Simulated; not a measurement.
# MgO (Periclase): a many-body input that goes wrong, and its mend

What is wrong with this input for MgO (Periclase)?

Program: an electronic-structure code. Level of theory: G0W0 on PBE, plane waves, PAW. Results are calculated unless marked as measured.

The database entry behind the starting cell differs from later determinations by our own check (about 0.1 % long), so it need not match the best structure at ambient conditions.

### Step 1. The starting structure

Symmetry: Fm-3m, No. 225, cubic system. The conventional cell has a = 4.217 Å, b = 4.217 Å, c = 4.217 Å, α = 90.00°, β = 90.00°, γ = 90.00°. Nearest to Mg lie 6 O at 2.11 Å. O has 6 Mg at 2.11 Å nearest. Farther neighbours and most contacts between anions are not listed.

Coordinates:

```cif
data_structure
_symmetry_space_group_name_H-M 'Fm-3m'
_symmetry_Int_Tables_number 225
_cell_length_a 4.2170
_cell_length_b 4.2170
_cell_length_c 4.2170
_cell_angle_alpha 90.000
_cell_angle_beta 90.000
_cell_angle_gamma 90.000
_cell_volume 74.99
loop_
_atom_site_label
_atom_site_type_symbol
_atom_site_symmetry_multiplicity
_atom_site_Wyckoff_symbol
_atom_site_fract_x
_atom_site_fract_y
_atom_site_fract_z
_atom_site_occupancy
Mg1 Mg 4 a 0.00000 0.00000 0.00000 1
O1 O 4 b 0.50000 0.00000 0.00000 1
```

The cell and positions come from the Crystallography Open Database and are kept as given unless a step says otherwise. The default PAW set here is soft_2. Its files were made with PBE.

### Step 2. First try

Input file input.yaml:

```yaml
crystal:
  lattice:
    - [0.0, 2.1085, 2.1085]
    - [2.1085, 0.0, 2.1085]
    - [2.1085, 2.1085, 0.0]
  atoms:
    - { symbol: Mg, position: [0.0, 0.0, 0.0] }
    - { symbol: O, position: [0.5, 0.5, 0.5] }
kpoints:
  mp_grid: { grid: [6, 6, 6] }
hamiltonian:
  xc: pbe
scf:
  occupations: { method: fixed }
gw:
  n_empty_bands: 19
  ecut_chi: 60
  qp_bands: [v2, c2]
  qp_kpoints: band_edges
  screening: { model: contour_deformation }
  self_consistent: 1
```

Command:

```
dft run input.yaml --threads 3 --pin off --max-ram 92160MiB --backend cuda --events-out ev --progress --plain --runs-dir out --devices 1 --max-vram 13GiB  # rebuilt from the run's record
```

Numbers of over 12 decimals in the logs are rounded to 6 here.

The log of the run:

```text
Error: YAML parse error: error: line 21 column 3: unknown field `self_consistent`, expected one of n_empty_bands, n_guard_bands, ecut_chi, ecutfock_ratio, q_mesh, qp_bands, qp_kpoints, plasmon_pole_fit_frequency, screening, pair_densities, static_remainder, bse
  --> <input>:21:3
   |
19 |   qp_kpoints: band_edges
20 |   screening: { model: contour_deformation }
21 |   self_consistent: 1
   |   ^ unknown field `self_consistent`, expected one of n_empty_bands, n_guard_bands, ecut_chi, ecutfock_ratio, q_mesh, qp_bands, qp_kpoints, plasmon_pole_fit_frequency, screening, pair_densities, static_remainder, bse
```

Wall time 0.04 s (3 threads of AMD EPYC 7R13 (Zen 3), shared host); peak memory 0.027 GiB.

Q: What is the fault?

The program refused the input before any cycle.

The program's message: “Error: YAML parse error: error: line 21 column 3: unknown field `self_consistent`, expected one of n_empty_bands, n_guard_bands, ecut_chi, ecutfock_ratio, q_mesh, qp_bands, qp_kpoints, plasmon_pole_fi …”

The fault: a keyword of another program. The key belongs to another code's input; here the screening cutoff is gw.ecut_chi and the count of bands gw.n_empty_bands.

### Step 3. A better input

G0W0 replaces the xc potential by the self-energy, built once from these orbitals. Only a window of levels is corrected, while the sums run over the empty bands that the input names.

input.yaml, as its differences from that of step 2:

```diff
@@ -20,2 +20 @@
   screening: { model: contour_deformation }
-  self_consistent: 1
```

The log of the run:

```text
GPUs: using 1 of 1 available (devices: 1).
[...]
device memory: the entry about to start is reckoned to put 0.4 GiB on a device that reports 53.0 GiB free (of which the cap on the GPU budget leaves the run 13.0 GiB)
GPU FFT provider: cuFFT
GPU libraries: cuBLAS 13.8.2, cuFFT 12.4.0, cuSOLVER 12.3.4
Crystal: 2 atoms, lattice volume = 18.748 Å³
Basis set: ecut = 420 eV, 339 PW (Γ)
Bands: 12, of which v1, the nominal top of the filled ones, is band 8 counted from 1 (7 counted from 0)
Symmetry: 48 space group operations
[...]
k-points: 16 of 216
[...]
GPU buffer pool allocated for 8000 grid points (all kernels)
GPU transforms: local potential and band sums: pruned to the plane-wave sphere, on 20×20×20
[...]
SCF iter   1: F=—  HF=-2494.132036 eV  |F-HF|=—  |Δ(HF+E_count)|=         —  Δρ=5.55e-4  dr2=6.30e-6  ethr=1.77e-3  ⟨swp⟩=4.0  Hψ=1041  notcnv=0  defer=11
[...]
0     7      8.0921   -26.4287     4.6540   -20.9096  0.7968     7.2199     7.2269  root
     0     8      8.0921   -26.4287     4.6540   -20.9096  0.7968     7.2199     7.2269  root
     0     9     12.8009   -10.0317    -3.5125   -14.7718  0.8514    14.0377    14.0284  root
     0    10     23.8929    -3.6770    -4.4469    -9.5584  0.8368    25.3519    25.3274  root
     1     7      7.9194   -26.2498     4.6798   -20.6620  0.7960     7.0034     7.0114  root
     1     8      7.9194   -26.2498     4.6798   -20.6620  0.7960     7.0034     7.0114  root
     1     9     14.2224   -10.9048    -3.4468   -15.8041  0.8424    15.6892    15.6748  root
     1    10     21.5566    -4.5360    -4.4317   -10.3646  0.8316    22.9740    22.9535  root
[...]
12     7      6.7586   -25.4740     4.8078   -19.4822  0.7908     5.5591     5.5745  root
    12     8      6.7586   -25.4740     4.8078   -19.4822  0.7908     5.5591     5.5745  root
    12     9     17.2342    -3.8722    -3.9053    -8.8663  0.8564    18.3316    18.3231  root
    12    10     18.0452    -7.2596    -4.1231   -12.9721  0.8542    19.6542    19.6346  root
[key lines of the parts left out:]
SCF converged after 6 iterations
Free energy (F): -2494.132437 eV
Fermi energy:    8.092087 eV
```

The job ended after 9.2 s (1 × NVIDIA H100 80GB HBM3 (shared by 6 runs) with 3 threads; peak memory 0.96 GiB; 7.9 s of CPU time).

This step gave:

```yaml
bands_summed: 27
rpa_eps_infinity_on_this_mesh_eigenvalues: 3.099, 3.099, 3.099
plane_waves_in_the_screening_matrix: 15
q_points_in_the_mesh: 216
g0w0_gap_on_the_mesh: 6.801 eV
k_of_the_valence_top: 0, 0, 0
k_of_the_conduction_bottom: 0, 0, 0
starting_gap_on_the_mesh: 4.709 eV
z_at_the_valence_top: 0.7968
z_at_the_conduction_bottom: 0.8514
least_direct_g0w0_gap_on_the_computed_points: 6.801 eV
```

The gap on the mesh goes from 4.71 eV to 6.80 eV, a correction of +2.09 eV. Between the two edge states, bare exchange in place of the xc potential would open the gap by 10.26 eV, and correlation takes back 8.17 eV.

### Step 4. Results

* first try: refused after 0.04 s
* better run: G0W0 gap on the mesh 6.80 eV (6×6×6 mesh, 19 empty bands, screening to 60 eV)

The second run differs in: self consistent. Bands and cutoff are finite, so the gap is not at the basis limit. The miss can reach some tenths of an eV and take either sign; the mesh is an error of its own.

[Paths, hosts, dates, memory and timing lines, banners, echoed tables and standing remarks are left out of the program output.]

[Logs are printed without paths, hosts, clocks, repeated set-up lines and the standing remarks that a program may print on its own settings, such as how far it seeks lower states.]

[Runs of the session that timed out or met a known fault of the program may be left out.]

[Cells called generated may have been cut or substituted from an entry of the Crystallography Open Database or the Materials Project.]

[Hosts, paths, dates, database ids (printed as entryN), source tags and the programs' standing remarks are cut or masked in the printed files.]
